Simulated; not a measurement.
# Band gap of PtSe2 (layers cut from the bulk crystal) from density functionals to GW

What gap does each level of theory give for PtSe2 (layers cut from the bulk crystal), and in what time?

Program: an electronic-structure code. Level of theory: density functionals, hybrids and G0W0, plane waves, PAW. Results are calculated unless marked as measured.

### Step 1. Set-up

The cell holds 3 atoms: 2 Se and 1 Pt. Its edges and angles: a = 3.710 Å, b = 3.710 Å, c = 28.500 Å, α = 90.0°, β = 90.0°, γ = 120.0°. It derives from PtSe2. Vacuum lies along c.

The structure was relaxed with PBE-D3(BJ). At the settings of the band run the largest force is still 0.07 eV/Å. The runs that relaxed it are not among those shown. Spin-orbit coupling is left out unless a step names it. The default PAW set here is soft_2. Its files were made with PBE. The Coulomb interaction is cut off across the vacuum.

### Step 2. PBE on the 6×6×1 mesh

Levels along a band path and on the mesh show where this functional puts the band edges.

This step: DFT, PBE, plane waves, PAW.

Contents of input.yaml:

```yaml
crystal:
  lattice:
    - [3.7096730211, 0.0, 0.0]
    - [-1.8548365106, 3.212671076, 0.0]
    - [0.0, 0.0, 28.5]
  atoms:
    - { symbol: Se, position: [0.6666666667, 0.3333333333, 0.4536101987] }
    - { symbol: Pt, position: [0.0, 0.0, 0.5] }
    - { symbol: Se, position: [0.3333333333, 0.6666666667, 0.5463898013] }
  periodic: [true, true, false]
kpoints:
  mp_grid: { grid: [6, 6, 1] }
  band_path:
    path:
      - [0, 0, 0]
      - [0.5, 0, 0]
      - [0.3333333333333, 0.3333333333333, 0]
      - [0, 0, 0]
    npoints: 10
hamiltonian:
  xc: pbe
scf:
  occupations: { method: fermi_dirac, width: 0.02 }
  n_extra_bands: 5
output:
  eigenvalues: true
  forces: true
  stress: true
  write_density: true
  write_potential: true
  elf: true
  volumetric_format: npy
```

Started as:

```console
$ dft run input.yaml --threads 3 --pin off --max-ram 92160MiB --backend cuda --events-out ev --progress --plain --runs-dir out --devices 1 --max-vram 13GiB
```

Numbers of over 12 decimals in the logs are rounded to 6 here.

Output:

```text
scf.n_extra_bands = 5 over 25 filled bands (N_el = 50.0): the run solves 30 bands
GPUs: using 1 of 1 available (devices: 1).
Engine: dft, x86_64-unknown-linux-gnu
Pseudopotentials: kind: paw
Pseudopotential: Se, paw, valence charge 16, recommended cutoff 420 eV (normal), Se.paw
Pseudopotential: Pt, paw, valence charge 18, recommended cutoff 420 eV (normal), Pt.paw
Functional definition: PBE
  parameter kappa = 0.804
  parameter beta = 0.066725
  exchange = pbe_x(kappa = kappa, mu = beta*pi^2/3)
  correlation = pbe_c(beta = beta)
device memory: the entry about to start is reckoned to put 4.2 GiB on a device that reports 46.2 GiB free (of which the cap on the GPU budget leaves the run 13.0 GiB)
GPU FFT provider: cuFFT
GPU libraries: cuBLAS 13.8.2, cuFFT 12.4.0, cuSOLVER 12.3.4
Crystal: 3 atoms, lattice volume = 339.662 Å³
Basis set: ecut = 420 eV, 6671 PW (Γ), exchange–correlation on 50×50×384 points (8 copies of the dense FFT grid, shifted against one another)
Bands: 30, of which v1, the nominal top of the filled ones, is band 25 counted from 1 (24 counted from 0)
Symmetry: 12 space group operations
Space group: P-3m1 (ITA 164), of the structure as read, at distance tolerance 7.0e-5 Å
k-points: 7 of 36
Non-local potential: Se, projectors of the file, l = 0: 2, l = 1: 2, l = 2: 3, l = 3: 1
Non-local potential: Pt, projectors of the file, l = 0: 3, l = 1: 2, l = 2: 2, l = 3: 1
PAW form: soft (Blöchl's): semilocal exchange-correlation on the pseudo side does not see the compensation charge
PAW one-centre angular grid: Se, 590 points (default); XC on 64 Gauss nodes
PAW one-centre angular grid: Pt, 590 points (default); XC on 64 Gauss nodes
Initial density: superposition of atomic densities (neutral atoms: chi_scale 0, normalization atom), corrected by the library's trained network
Initial wavefunctions: pseudopotential atomic-orbital guess
GPU buffer pool allocated for 120000 grid points (all kernels)
GPU transforms: local potential and band sums: pruned to the plane-wave sphere, on 25×25×192
Functional: x = pbe(κ = 0.804, μ = 0.219515), c = pbe(β = 0.066725)
SCF iter   1: F=—  HF=-23462.357925 eV  |F-HF|=—  |Δ(HF+E_count)|=         —  Δρ=1.54e-3  dr2=9.61e-3  ethr=1.77e-3  ⟨swp⟩=13.0  Hψ=1277  notcnv=0
preconditioner: auto → Resta (q_TF=auto, 1.982 Å⁻¹)  ε∞=2.0  [insulator: Δε(μ)=1.654 eV  Ē_g=9.360 eV  σ=0.020 eV  W_gap=1.00  n_scr=34 (ndim 8)  ℏωp=9.5 eV  f_vac=0.782  D(μ)=0.00/eV (n_scr^D=0)  ε∞_Penn≈2.0  vacuum switching on, ρ_ref=6.4e-3 e/Å³]
SCF iter   2: F=—  HF=-23462.351234 eV  |F-HF|=—  |Δ(HF+E_count)|=   6.69e-3  Δρ=1.18e-3  dr2=9.03e-3  ethr=1.92e-5  ⟨swp⟩=4.3  Hψ=649  notcnv=0  defer=7
SCF iter   3: F=—  HF=-23462.349888 eV  |F-HF|=—  |Δ(HF+E_count)|=   1.35e-3  Δρ=4.52e-4  dr2=4.22e-4  ethr=1.81e-5  ⟨swp⟩=2.7  Hψ=287  notcnv=0  defer=7
SCF iter   4: F=—  HF=-23462.350132 eV  |F-HF|=—  |Δ(HF+E_count)|=   2.44e-4  Δρ=1.42e-4  dr2=1.01e-4  ethr=8.43e-7  ⟨swp⟩=3.0  Hψ=491  notcnv=0  defer=7
SCF iter   5: F=—  HF=-23462.350026 eV  |F-HF|=—  |Δ(HF+E_count)|=   1.06e-4  Δρ=3.22e-5  dr2=2.66e-6  ethr=2.03e-7  ⟨swp⟩=3.0  Hψ=321  notcnv=0  defer=7
SCF iter   6: F=—  HF=-23462.350269 eV  |F-HF|=—  |Δ(HF+E_count)|=   2.43e-4  Δρ=1.23e-5  dr2=7.53e-7  ethr=5.32e-9  ⟨swp⟩=3.6  Hψ=413  notcnv=0  defer=7
SCF iter   7: F=-23462.350268 eV  HF=-23462.350268 eV  |F-HF|=2.67e-8  |Δ(HF+E_count)|=   8.82e-8  Δρ=3.56e-6  dr2=6.55e-8  ethr=2.00e-10  ⟨swp⟩=22.7  Hψ=2300  notcnv=0
SCF 1 converged in 7 iterations: F = -23462.350268 eV  dr2 = 6.55e-8
[...]
device memory: the entry about to start is reckoned to put 3.0 GiB on a device that reports 48.5 GiB free (of which the cap on the GPU budget leaves the run 13.0 GiB)
NSCF: frozen V_eff on 31 k-points
WARN: The input density's exchange-correlation potential varies sharply where the density is thin. Do not read a vacuum level from v_tot or v_xc, or from such a field of the output density. On a cell that repeats whose density bears no net charge and no dipole along the vacuum's axis use v_es (v_loc + v_h of the components); under efield.dipole_correction with no amplitude use v_es + v_field, which holds any external [...]
SCF converged after 7 iterations
Free energy (F): -23462.350268 eV
Harris-Foulkes:  -23462.350268 eV  (|F-HF|=2.67e-8)
Internal energy: -23462.350268 eV  (E = F + TS)
E sigma→0 (E₀):  -23462.350268 eV
Fermi energy:    -4.857842 eV
--- Per-component energies (eV) ---
  E_band       = -1847.280910
  E_kinetic    = 873.330374
  E_local      = -116614.811467  (includes V_loc(G=0)·N_el)
  E_nonlocal   = -990.975564
  E_hartree    = 57618.355208
  E_xc         = -469.801811
  E_vxc        = -498.640837  (∫ρ·V_xc dr)
  E_paw        = -13277.681098  (= ΣΔE_a)
  E_vpaw       = 147.063848  (= ΣTr[D̂ρ^β])
  E_aug_tail   = -0.000984  (compensation charges beyond the density's cutoff)
  E_ewald      = 49399.235075
  E_smearing   = -0.000000  (= −TS)
  E_closure    = 0.000000  (closes the sum)
  Σ components = -23462.350268   (vs F -23462.350268, Δ=0.00e0)
--- Forces (eV/Å), atoms counted from 1 ---
  atom   1  Se     0.00000000     0.00000000    -0.07492536
  atom   2  Pt     0.00000000    -0.00000000     0.00000000
  atom   3  Se    -0.00000000    -0.00000000     0.07492536
  max |Σ_I F_I| component: 1.39e-17 eV/Å
--- 2D stress c σ (N/m, compression-positive) ---
        1.229044       0.000000       0.000000
       -0.000000       1.229044       0.000000
        0.000000       0.000000       0.000000
  P = ½ c Tr σ = 1.2290 N/m
--- Band table (eV; the first three rows and the last of 7) ---
  k-point 0: bands = [... 21 lower, -6.9592, -6.3262, -5.6687, -5.6687, -2.6996, -2.6996, -1.1525 (-1.1527°), -0.4471, ... 1 higher]
  k-point 1: bands = [... 21 lower, -7.6509, -5.9419, -5.8653, -5.7360, -4.0277, -3.0199, -0.3505 (-0.3516°), -0.0379, ... 1 higher]
  k-point 2: bands = [... 21 lower, -7.9803, -7.0669, -6.5018, -6.2752, -3.8719, -3.0714, -0.6849, 0.8240, ... 1 higher]
  k-point 6: bands = [... 21 lower, -8.1986, -7.9650, -6.6463, -6.6463, -3.8837, -3.8837, 0.3922, 2.4555, ... 1 higher]
  ° read free of the cell's end (the report's vacuum.weakly_bound_levels)
```

Wall time 8.6 s (1 × NVIDIA H100 80GB HBM3 (shared by 6 runs) with 3 threads of AMD EPYC 7R13 (Zen 3), shared host); peak memory 1 GiB; 9.9 s of CPU time.

The column dr2 measures how far the density is from self-consistency, as an energy; F and HF (Harris–Foulkes) agree once it is small.

Numbers from this step:

| Property | Result |
| --- | --- |
| filled bands | 25 |
| gap | 1.385 eV |
| valence top at | k = (0.033, 0.033, 0.000) |
| conduction bottom at | k = (0.250, 0.000, 0.000) |
| least direct gap | 1.579 eV |
| cell height | 28.5 Å |
| thickness between outer atoms | 2.644 Å |
| ionisation potential (top face) | 5.665 eV |
| electron affinity (top face) | 4.279 eV |

Over mesh and path the gap is 1.385 eV, from k = (0.033, 0.033, 0.000) to k = (0.250, 0.000, 0.000). The least direct gap found is 1.579 eV, at k = (0.200, 0.000, 0.000). On the 6×6×1 mesh alone the same run gives 1.641 eV, so that mesh misses an edge of PBE: 1.641 − 1.385 = +0.256 eV. The program's warnings for this run: xc potential rough in thin density.

### Step 3. PBE+SOC on the 6×6×1 mesh

This run has two-component orbitals with spin-orbit coupling.

This step: DFT, PBE with spin-orbit coupling, plane waves, PAW.

input.yaml, the sections that differ from step 2:

```yaml
kpoints:
  mp_grid: { grid: [6, 6, 1] }
  band_path:
    path:
      - [0.0, 0.0, 0.0]
      - [0.5, 0.0, 0.0]
      - [0.3333333333, 0.3333333333, 0.0]
      - [0.0333333333, 0.0333333333, 0.0]
      - [0.25, 0.0, 0.0]
      - [0.2, 0.0, 0.0]
    npoints: 1
scf:
  occupations: { method: fixed }
  n_extra_bands: 10
magnetization:
  noncollinear: true
  spin_orbit: true
output:
  eigenvalues: true
  forces: true
  stress: true
# crystal, hamiltonian: as in step 2
```

Output:

```text
[...]
GPUs: using 1 of 1 available (devices: 1).
[...]
non-collinear run that drives no moment, with spin-orbit: no starting moment large enough to seed its density (crystal.atoms[].spin), no starting occupations that ask for one, no magnetisation constraint and no magnetic field, so the semilocal B_xc is pinned to zero
[...]
GPU FFT provider: cuFFT
GPU libraries: cuBLAS 13.8.2, cuFFT 12.4.0, cuSOLVER 12.3.4
Crystal: 3 atoms, lattice volume = 339.662 Å³
Basis set: ecut = 420 eV, 6671 PW (Γ), exchange–correlation on 50×50×384 points (8 copies of the dense FFT grid, shifted against one another)
Bands: 60, of which v1, the nominal top of the filled ones, is band 50 counted from 1 (49 counted from 0)
Symmetry: 12 space group operations + 12 with time reversal
[...]
k-points: 7 of 36
[...]
--- Forces (eV/Å), atoms counted from 1 ---
  atom   1  Se     0.00000000     0.00000000    -0.09233394
  atom   2  Pt     0.00000000     0.00000000     0.00000000
  atom   3  Se    -0.00000000    -0.00000000     0.09233394
  max |Σ_I F_I| component: 8.67e-19 eV/Å
--- 2D stress c σ (N/m, compression-positive) ---
        1.261618       0.000000       0.000000
        0.000000       1.261618       0.000000
        0.000000       0.000000       0.000000
  P = ½ c Tr σ = 1.2616 N/m
--- Band table (eV; the first three rows and the last of 7) ---
  k-point 0: bands = [... 46 lower, -5.8327, -5.8327, -5.4679, -5.4679, -2.7249, -2.7249, -2.6797, -2.6797, ... 6 higher]
  k-point 1: bands = [... 46 lower, -5.8190, -5.8190, -5.6011, -5.6011, -4.0195, -4.0195, -3.0226, -3.0226, ... 6 higher]
  k-point 2: bands = [... 46 lower, -6.5966, -6.5966, -6.1281, -6.1281, -3.8529, -3.8529, -3.0733, -3.0733, ... 6 higher]
  k-point 6: bands = [... 46 lower, -6.7102, -6.7102, -6.5291, -6.5291, -3.8774, -3.8774, -3.8652, -3.8652, ... 6 higher]
  ° read free of the cell's end (the report's vacuum.weakly_bound_levels)
[key lines of the parts left out:]
SCF converged after 9 iterations
Magnetization: |M| = 0.0000 μB,  M = (+0.0000, +0.0000, +0.0000) μB
Free energy (F): -23497.289762 eV
Fermi energy:    -5.467910 eV
```

Run time: 7.8 s. Hardware: 1 × NVIDIA H100 80GB HBM3 (shared by 6 runs) with 3 threads; peak memory 1.1 GiB.

This step gave:

```yaml
gap: 1.209 eV
valence_top_at: Γ
conduction_bottom_at: k = (0.250, 0.000, 0.000)
least_direct_gap: 1.432 eV
cell_height: 28.5 Å
thickness_between_outer_atoms: 2.644 Å
ionisation_potential_top_face: 5.468 eV
electron_affinity_top_face: 4.259 eV
```

Over mesh and listed points the gap is 1.209 eV, from k = Γ to k = (0.250, 0.000, 0.000). The least direct gap found is 1.432 eV, at k = (0.200, 0.000, 0.000). On the 6×6×1 mesh alone the same run gives 1.448 eV, so that mesh misses an edge of PBE+SOC: 1.448 − 1.209 = +0.239 eV. PBE+SOC against PBE: 1.209 − 1.385 = −0.176 eV. Mesh, set of files and cutoff are the same, but the valence top lies at another k point, so this need not be the shift of one pair of states. The spin-orbit run sees mesh and listed points alone, so its gap is an upper bound: the coupling can move an edge off these points, and the change over the zone, its sign included where it is small, is not known.

[end of part 1 of 2]

[Paths, hosts, dates, memory and timing lines, banners, echoed tables and standing remarks are left out of the program output.]

[Logs are printed without paths, hosts, clocks, repeated set-up lines and the standing remarks that a program may print on its own settings, such as how far it seeks lower states.]

[Runs of the session that timed out or met a known fault of the program may be left out.]

[Cells called generated may have been cut or substituted from an entry of the Crystallography Open Database or the Materials Project.]

[Hosts, paths, dates, database ids (printed as entryN), source tags and the programs' standing remarks are cut or masked in the printed files.]
